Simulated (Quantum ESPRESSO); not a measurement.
# CaO (Lime): functionals and potentials for phonons, part 4 of 5

How much do the vibrations of CaO (Lime) move from one level of theory to another?

Quantum ESPRESSO 7.5; DFT LDA, scalar-relativistic, plane waves, PseudoDojo norm-conserving pseudopotentials.

So far, mean static dielectric tensor (ions relaxed, fixed cell): step 6 (zone-centre analysis) 14.9; step 11 (PBE PseudoDojo norm-conserving, cell volume +8.0 %) 16.8.

## 15. Linear response at Γ, vdW-DF-cx, GBRV ultrasoft

Level of this step: DFT vdW-DF-cx, scalar-relativistic, plane waves, GBRV ultrasoft pseudopotentials (Quantum ESPRESSO).

It starts from a fresh copy of the ground state of step 14.

Contents of ph.in:

```
phonons
 &inputph
    prefix='x',
    outdir='./tmp',
    fildyn='g.dyn',
    tr2_ph=1.0d-18,
    epsil=.true.,
 /
0.000000000000 0.000000000000 0.000000000000
```

The run is started by

```bash
$ OMP_NUM_THREADS=1 mpirun -n 4 ph.x -nk 4 -in ph.in > ph.out
```

The log of the run:

```text
[banners, grids, parts of the stress and lines that vanish by symmetry left out]
[banner, memory and clock lines left out]
Program PHONON v.7.5

[...]
Exchange-correlation= VDW-DF-CX
                           (   1   4  27   0   1   0   0)
[...]
kinetic-energy cut-off    =      45.0000  Ry
     charge density cut-off    =     270.0000  Ry
     convergence threshold     =      1.0E-18
[...]
Exchange-correlation= VDW-DF-CX
                           (   1   4  27   0   1   0   0)
[...]
q = (   0.0000000   0.0000000   0.0000000 )
     49 Sym.Ops. (with q -> -q+G )
     G cutoff =  278.9689  (  13803 G-vectors)     FFT grid: ( 36, 36, 36)
     G cutoff =  185.9793  (   7583 G-vectors)  smooth grid: ( 27, 27, 27)
     number of k points=    29
[...]
Mode symmetry, O_h (m-3m)  point group:
[...]
Dielectric constant
[...]
End of electric fields calculation
          Dielectric constant in cartesian axis
[...]
Ey  (       -0.00000        2.35818       -0.00000 )
      Ez  (        0.00000       -0.00000        2.35818 )
           atom    2  O     Mean Z*:       -2.35892
      Ex  (       -2.35892       -0.00000        0.00000 )
      Ey  (        0.00000       -2.35892       -0.00000 )
      Ez  (        0.00000       -0.00000       -2.35892 )
          Effective charges Sum: Mean:       -0.00074
[...]
Effective charges (d Force / dE) in cartesian axis with asr applied:
           atom    1  Ca    Mean Z*:        2.35855
[...]
atom    2  O     Mean Z*:       -2.35855
[...]
q = (    0.000000000   0.000000000   0.000000000 )
[...]
freq (    1) =       0.365947 [THz] =      12.206668 [cm-1]
     freq (    2) =       0.365947 [THz] =      12.206668 [cm-1]
     freq (    3) =       0.365947 [THz] =      12.206668 [cm-1]
     freq (    4) =       8.437310 [THz] =     281.438361 [cm-1]
     freq (    5) =       8.437310 [THz] =     281.438361 [cm-1]
     freq (    6) =       8.437310 [THz] =     281.438361 [cm-1]
[...]
Mode symmetry, O_h (m-3m)  point group:
     freq (   1-   3) =         12.2  [cm-1]   --> T_1u G_15  G_4- I
     freq (   4-   6) =        281.4  [cm-1]   --> T_1u G_15  G_4- I
```

Wall time 61 s (4 MPI ranks of Arm Neoverse V2, shared host); 4 min of CPU time.

Numbers from this step:

- miss of the charge sum rule: 7.40e-4 e
- largest acoustic frequency at the zone centre before the sum rule: 12.21 cm⁻¹
- highest optical zone-centre mode (no LO-TO term): 281.4 cm⁻¹
- lowest optical zone-centre mode: 281.4 cm⁻¹
- mean high-frequency dielectric constant: 3.801
- largest Born charge in size (third of the trace): 2.359 e

Born charge (rows field, columns displacement), before the sum rule (e), principal values of the symmetric part by kind of site:

```csv
atom,atoms with these values,low,middle,high,mean
Ca1,1,2.36,2.36,2.36,2.36
O2,1,-2.36,-2.36,-2.36,-2.36
```

In full for Ca1:

```
2.36 0.00 0.00
0.00 2.36 0.00
0.00 0.00 2.36
```

The acoustic modes at Γ come out as far as 12.2 cm⁻¹ from zero, where they should vanish, a sizeable error of basis and grid or of the response kernel of this functional; the Born charges miss their sum rule by 7.4e-4 e, which is good.

## 16. Modes with the sum rule, vdW-DF-cx, GBRV ultrasoft

Contents of dynmat.in:

```
 &input
    fildyn='g.dyn',
    asr='simple',
    fileig='dynmat.eig',
    lperm=.true.,
 /
```

The run is started by

```bash
$ dynmat.x -in dynmat.in > dynmat.out
```

The log of the run:

```text
[banners, grids, parts of the stress and lines that vanish by symmetry left out]
[banner, memory and clock lines left out]
Program DYNMAT v.7.5

     Reading Dynamical Matrix from file g.dyn
     ...Force constants read
     ...epsilon and Z* read
     A direction for q was not specified:TO-LO splitting will be absent

     Polarizability (A^3 units)
     multiply by 0.517133 for Clausius-Mossotti correction
         6.084899    0.000000   -0.000000
         0.000000    6.084899    0.000000
[...]
IR activities are in (D/A)^2/amu units

# mode   [cm-1]    [THz]      IR
    1     -0.00   -0.0000    0.0000
    2     -0.00   -0.0000    0.0000
    3     -0.00   -0.0000    0.0000
    4    281.04    8.4254   11.2239
    5    281.04    8.4254   11.2239
    6    281.04    8.4254   11.2239

Electronic dielectric permittivity tensor (relative, adimensional)
[...]
... with zone-center polar mode contributions
[...]
0.000000   14.904133    0.000000
         0.000000    0.000000   14.904133
```

It took 0.45 s on 1 thread.

This step gave:

```yaml
highest_optical_zone_centre_mode_no_lo_to_term: 281.0 cm⁻¹
lowest_optical_zone_centre_mode: 281.0 cm⁻¹
mean_static_dielectric_constant: 14.90
```

Unit eigenvectors of the mass-weighted matrix after the sum rule; no LO-TO term. Modes at Γ, with each element's share of the kinetic energy:

```csv
mode,frequency (cm⁻¹),symmetry,Ca %,O %
1,0.0,acoustic,71,29
2,0.0,acoustic,71,29
3,0.0,acoustic,71,29
4,281.0,T1u,29,71
5,281.0,T1u,29,71
6,281.0,T1u,29,71
```

With vdW-DF-cx and GBRV ultrasoft the highest optical mode lies at 281 cm⁻¹, -3.4 % from the first level, in a cell 4.9 % larger.

## 17. Check by a frozen phonon, vdW-DF-cx, GBRV ultrasoft

The atoms are moved along one mode, by 0.015 Å at most in any Cartesian component, and the restoring forces give its frequency without the response code: a check of the response kernel of this functional.

Contents of frozen.in:

```
 &control
    calculation='scf',
    prefix='x',
    outdir='./tmp',
    pseudo_dir='./pseudo',
    tprnfor=.true.,
 /
 &system
    ibrav=0,
    nat=2,
    ntyp=2,
    ecutwfc=45.0,
    ecutrho=270.0,
    input_dft='vdw-df-cx',
    occupations='fixed',
    nbnd=10,
 /
 &electrons
    conv_thr=1.0d-11,
    mixing_beta=0.7,
    electron_maxstep=100,
 /
ATOMIC_SPECIES
 Ca     40.0780  Ca.upf
 O      15.9990  O.upf
CELL_PARAMETERS angstrom
    -2.389802636    0.000000000    2.389802636
     0.000000000    2.389802636    2.389802636
    -2.389802636    2.389802636    0.000000000
ATOMIC_POSITIONS crystal
 Ca     0.001252717  -0.001252717  -0.001252717
 O      0.496861666   0.503138334   0.503138334
K_POINTS automatic
 8 8 8 0 0 0
```

The run is started by

```bash
$ OMP_NUM_THREADS=1 mpirun -n 4 pw.x -nk 4 -in frozen.in > frozen.out
```

The log of the run:

```text
[banners, grids, parts of the stress and lines that vanish by symmetry left out]
[banner, memory and clock lines left out]
Program PWSCF v.7.5

[...]
Exchange-correlation= VDW-DF-CX
                           (   1   4  27   0   1   0   0)
[...]
kinetic-energy cutoff     =      45.0000  Ry
     charge density cutoff     =     270.0000  Ry
     scf convergence threshold =      1.0E-11
[...]
Exchange-correlation= VDW-DF-CX
                           (   1   4  27   0   1   0   0)
[...]
8 Sym. Ops. (no inversion) found
[...]
number of k points=    59
[...]
End of self-consistent calculation
[...]
highest occupied, lowest unoccupied level (ev):     7.8607   11.5012
!    total energy              =    -107.46168349 Ry
[...]
convergence has been achieved in  12 iterations
[...]
atom    1 type  1   force =     0.00000000    0.00271898    0.00000000
     atom    2 type  2   force =    -0.00000000   -0.00271898   -0.00000000
     Total force =     0.003845     Total SCF correction =     0.000000

     XML data file, charge density, pseudopotentials, collected wavefunctions
```

Elapsed: 18 s, on 4 MPI ranks; 72 s of CPU time.

This step gave:

```
gap on the k-mesh              : 3.641 eV
frequency from the forces      : 281.5 cm⁻¹
frequency from linear response : 281 cm⁻¹
```

The forces give 281.5 cm⁻¹ against 281.0 cm⁻¹ from linear response after the sum rule and 281.4 cm⁻¹ before it.

## 18. Relaxation, PBE+D3(BJ), GBRV ultrasoft

The potential files stay those of the level before.

This step: DFT PBE+D3(BJ), scalar-relativistic, plane waves, GBRV ultrasoft pseudopotentials (Quantum ESPRESSO 7.5).

Contents of relax.in:

```
 &control
    calculation='vc-relax',
    prefix='x',
    outdir='./tmp',
    pseudo_dir='./pseudo',
    tprnfor=.true.,
    tstress=.true.,
    forc_conv_thr=2.0d-05,
    etot_conv_thr=1.0d-07,
    nstep=40,
 /
 &system
    ibrav=0,
    nat=2,
    ntyp=2,
    ecutwfc=54,
    ecutrho=324.0,
    occupations='fixed',
    nbnd=10,
    vdw_corr='grimme-d3',
    dftd3_version=4,
    dftd3_threebody=.false.,
 /
 &electrons
    conv_thr=1.0d-11,
    mixing_beta=0.7,
    electron_maxstep=100,
 /
 &ions
 /
 &cell
    press_conv_thr=0.2,
 /
ATOMIC_SPECIES
 Ca     40.0780  Ca.upf
 O      15.9990  O.upf
CELL_PARAMETERS angstrom
    -2.352061945    0.000000000    2.352061945
     0.000000000    2.352061945    2.352061945
    -2.352061945    2.352061945    0.000000000
ATOMIC_POSITIONS crystal
 Ca     0.000000000   0.000000000   0.000000000
 O      0.500000000   0.500000000   0.500000000
K_POINTS automatic
 8 8 8 0 0 0
```

The run is started by

```bash
$ OMP_NUM_THREADS=1 mpirun -n 4 pw.x -nk 4 -in relax.in > relax.out
```

The log of the run:

```text
[banners, grids, parts of the stress and lines that vanish by symmetry left out]
[banner, memory and clock lines left out]
Program PWSCF v.7.5

[...]
kinetic-energy cutoff     =      54.0000  Ry
     charge density cutoff     =     324.0000  Ry
     scf convergence threshold =      1.0E-11
[...]
energy convergence thresh.=      1.0E-07
     force convergence thresh. =      2.0E-05
     press convergence thresh. =      2.0E-01
     Exchange-correlation= SLA  PW   PBE  PBE
                           (   1   4   3   4   0   0   0)
[...]
48 Sym. Ops., with inversion, found
[...]
number of k points=    29
[...]
End of self-consistent calculation
[...]
highest occupied, lowest unoccupied level (ev):     8.5243   12.1601
!    total energy              =    -107.55235882 Ry
[...]
convergence has been achieved in  13 iterations
[...]
charge density cutoff     =     324.0000  Ry
     scf convergence threshold =      1.0E-13
[...]
press convergence thresh. =      2.0E-01
     Exchange-correlation= SLA  PW   PBE  PBE
                           (   1   4   3   4   0   0   0)
[...]
48 Sym. Ops., with inversion, found
[...]
number of k points=    29
[...]
c_bands:  1 eigenvalues not converged
[...]
End of self-consistent calculation
[...]
highest occupied, lowest unoccupied level (ev):     7.9491   11.6069
!    total energy              =    -107.55427044 Ry
[...]
convergence has been achieved in  17 iterations
[...]
atom    1 type  1   force =     0.00000000    0.00000000    0.00000000
     atom    2 type  2   force =    -0.00000000   -0.00000000   -0.00000000
     Total force =     0.000000     Total SCF correction =     0.000000
[...]
total   stress  (Ry/bohr**3)                   (kbar)     P=        0.23
[...]
XML data file, charge density, pseudopotentials, collected wavefunctions
```

Wall time 14 s (4 MPI ranks); 56 s of CPU time.

Relaxation path:

```csv
step,energy less that of the first step (eV),largest force (eV/Å),pressure (GPa),volume (Å³)
1,0.0000,0.0000,6.27,26.02
2,-0.0216,0.0000,2.10,26.86
3,-0.0247,0.0000,0.16,27.31
4,-0.0247,0.0000,0.01,27.35
5,-0.0247,0.0000,0.00,27.35
6,-0.0260,0.0000,0.02,27.35
```

```csv
"conventional cell, symmetrised",before,after,change
a (Å),4.704,4.782,+1.7 %
b (Å),4.704,4.782,+1.7 %
c (Å),4.704,4.782,+1.7 %
volume (Å³/atom),13.01,13.67,+5.1 %
```

The relaxed structure:

```
CELL_PARAMETERS angstrom
-2.39122 0.00000 2.39122
0.00000 2.39122 2.39122
-2.39122 2.39122 0.00000
ATOMIC_POSITIONS crystal
Ca 0.00000 0.00000 0.00000
O 0.50000 0.50000 0.50000
```

Read from the output:

| Item | Value |
| --- | --- |
| volume per atom | 13.67 Å³ |
| pressure | 0.02300 GPa |
| gap on the k-mesh | 3.658 eV |

The volume changes by +5.1 % from the cell with which this run began.

## 19. Ground state, PBE+D3(BJ), GBRV ultrasoft

Contents of scf.in:

```
 &control
    calculation='scf',
    prefix='x',
    outdir='./tmp',
    pseudo_dir='./pseudo',
    tprnfor=.true.,
    tstress=.true.,
 /
 &system
    ibrav=0,
    nat=2,
    ntyp=2,
    ecutwfc=45.0,
    ecutrho=270.0,
    occupations='fixed',
    nbnd=10,
    vdw_corr='grimme-d3',
    dftd3_version=4,
    dftd3_threebody=.false.,
 /
 &electrons
    conv_thr=1.0d-12,
    mixing_beta=0.7,
    electron_maxstep=100,
 /
ATOMIC_SPECIES
 Ca     40.0780  Ca.upf
 O      15.9990  O.upf
CELL_PARAMETERS angstrom
    -2.391221063    0.000000000    2.391221063
     0.000000000    2.391221063    2.391221063
    -2.391221063    2.391221063    0.000000000
ATOMIC_POSITIONS crystal
 Ca     0.000000000   0.000000000   0.000000000
 O      0.500000000   0.500000000   0.500000000
K_POINTS automatic
 8 8 8 0 0 0
```

The run is started by

```bash
$ OMP_NUM_THREADS=1 mpirun -n 4 pw.x -nk 4 -in scf.in > scf.out
```

The log of the run:

```text
[banners, grids, parts of the stress and lines that vanish by symmetry left out]
[banner, memory and clock lines left out]
Program PWSCF v.7.5

[...]
kinetic-energy cutoff     =      45.0000  Ry
     charge density cutoff     =     270.0000  Ry
     scf convergence threshold =      1.0E-12
[...]
Exchange-correlation= SLA  PW   PBE  PBE
                           (   1   4   3   4   0   0   0)
[...]
48 Sym. Ops., with inversion, found
[...]
number of k points=    29
[...]
End of self-consistent calculation
[...]
highest occupied, lowest unoccupied level (ev):     7.9495   11.6070
!    total energy              =    -107.55377418 Ry
[...]
convergence has been achieved in  16 iterations
[...]
atom    1 type  1   force =    -0.00000000   -0.00000000   -0.00000000
     atom    2 type  2   force =     0.00000000    0.00000000    0.00000000
     Total force =     0.000000     Total SCF correction =     0.000000
[...]
total   stress  (Ry/bohr**3)                   (kbar)     P=        0.75
[...]
XML data file, charge density, pseudopotentials, collected wavefunctions
```

Wall time 3.3 s (4 MPI ranks); 13 s of CPU time.

Numbers from this step:

```yaml
pressure: 0.075 GPa
gap_on_the_k_mesh: 3.657 eV
```

## 20. Hessian of the dispersion term, PBE+D3(BJ), GBRV ultrasoft

The dispersion term is no part of the electronic response, so its second derivatives are made apart and read by ph.x.

Contents of d3hess.in:

```
 &input
    prefix='x',
    outdir='./tmp',
    step=0.001,
 /
```

The run is started by

```bash
$ d3hess.x -in d3hess.in > d3hess.out
```

The log of the run:

```text
[banner, memory and clock lines left out]
Program d3hess v.7.5

     ./tmp/x.save/

     IMPORTANT: XC functional enforced from input :
     Exchange-correlation= PBE
                           (   1   4   3   4   0   0   0)
     Any further DFT definition will be discarded
     Please, verify this is what you really want

     G-vector sticks info

     Check: negative core charge=   -0.000003

     Differentiation step:           0.001000000000
     DFT-D3 version:    4
     DFT-D3 threebody: F
     Using a general (and memory consuming) algorithm for any q

 |G(force)| =   5.7875018252111559E-003  supercell gradient
 |G(force)| =   1.4597180061786624E-008  supercell gradient for atoms in the unit cell
 |G(force)| =   1.4597180061786624E-008  unit cell gradient

     Number of images for CN:    8   8   8

     Number of images for VdW:   19  19  19

     DFT-D3 dispersion forces in the unit cell:
     atom    1 type  1   force =     0.00000000   -0.00000000   -0.00000000
     atom    2 type  2   force =    -0.00000000    0.00000000    0.00000000

     Number of cells replicated along each semiaxis:   19  19  19

     Number of cells used for Hessian allocations:   19  19  19
     Number of cells in the supercell (Hessian):     59319
     Number of atoms in the supercell (Hessian):    118638
     Hessian allocation dimensions:   2135484

     Three body terms in DFT-D3 disabled for Hessian calculation
     Displacement step:    1   1  -1

 |G(force)| =   1.0472121162825020E-002  supercell gradient
 |G(force)| =   1.4287876959386348E-007  supercell gradient for atoms in the unit cell
 |G(force)| =   1.4287876959386348E-007  unit cell gradient
     Displacement step:    1   1   1

 |G(force)| =   1.0472232325534415E-002  supercell gradient
 |G(force)| =   1.5456040831402590E-007  supercell gradient for atoms in the unit cell
 |G(force)| =   1.5456040831402590E-007  unit cell gradient
 |H(unit cell)| =   2.8575618086555946E-007
     Displacement step:    1   2  -1

 |G(force)| =   1.0472232325534639E-002  supercell gradient
 |G(force)| =   1.5456040831316404E-007  supercell gradient for atoms in the unit cell
 |G(force)| =   1.5456040831316404E-007  unit cell gradient
     Displacement step:    1   2   1

 |G(force)| =   1.0472121162825034E-002  supercell gradient
 |G(force)| =   1.4287876959632718E-007  supercell gradient for atoms in the unit cell
 |G(force)| =   1.4287876959632718E-007  unit cell gradient
 |H(unit cell)| =   2.8575618086832614E-007
     Displacement step:    1   3  -1

 |G(force)| =   1.0472232325534719E-002  supercell gradient
 |G(force)| =   1.5456040831523152E-007  supercell gradient for atoms in the unit cell
 |G(force)| =   1.5456040831523152E-007  unit cell gradient
     Displacement step:    1   3   1

 |G(force)| =   1.0472121162824930E-002  supercell gradient
 |G(force)| =   1.4287876959321248E-007  supercell gradient for atoms in the unit cell
 |G(force)| =   1.4287876959321248E-007  unit cell gradient
 |H(unit cell)| =   2.8575618086643212E-007
     Displacement step:    2   1  -1

 |G(force)| =   5.7876728352656013E-003  supercell gradient
 |G(force)| =   1.0301062792479460E-007  supercell gradient for atoms in the unit cell
 |G(force)| =   1.0301062792479460E-007  unit cell gradient
     Displacement step:    2   1   1

 |G(force)| =   5.7875871359460212E-003  supercell gradient
 |G(force)| =   9.1328989202360469E-008  supercell gradient for atoms in the unit cell
 |G(force)| =   9.1328989202360469E-008  unit cell gradient
 |H(unit cell)| =   1.8265662008455122E-007
     Displacement step:    2   2  -1

 |G(force)| =   5.7875871359459779E-003  supercell gradient
 |G(force)| =   9.1328989207263043E-008  supercell gradient for atoms in the unit cell
 |G(force)| =   9.1328989207263043E-008  unit cell gradient
     Displacement step:    2   2   1

 |G(force)| =   5.7876728352656125E-003  supercell gradient
 |G(force)| =   1.0301062792283974E-007  supercell gradient for atoms in the unit cell
 |G(force)| =   1.0301062792283974E-007  unit cell gradient
 |H(unit cell)| =   1.8265662008783302E-007
     Displacement step:    2   3  -1

 |G(force)| =   5.7875871359461088E-003  supercell gradient
 |G(force)| =   9.1328989203292483E-008  supercell gradient for atoms in the unit cell
 |G(force)| =   9.1328989203292483E-008  unit cell gradient
     Displacement step:    2   3   1

 |G(force)| =   5.7876728352656472E-003  supercell gradient
 |G(force)| =   1.0301062792480098E-007  supercell gradient for atoms in the unit cell
 |G(force)| =   1.0301062792480098E-007  unit cell gradient
 |H(unit cell)| =   1.8265662008547401E-007

     Writing Hessian on file: ./tmp/x.hess

Note: The following floating-point exceptions are signalling: IEEE_UNDERFLOW_FLAG
```

The job ended after 1.7 s (1 thread).

(Continued in part 5 of 5.)

[Host names and launcher messages were left out of these logs when they were recorded.]

[Logs are printed without paths, hosts, clocks, repeated set-up lines and the standing remarks that a program may print on its own settings, such as how far it seeks lower states.]

[Hosts, paths, dates, database ids (printed as entryN), source tags and the programs' standing remarks are cut or masked in the printed files.]
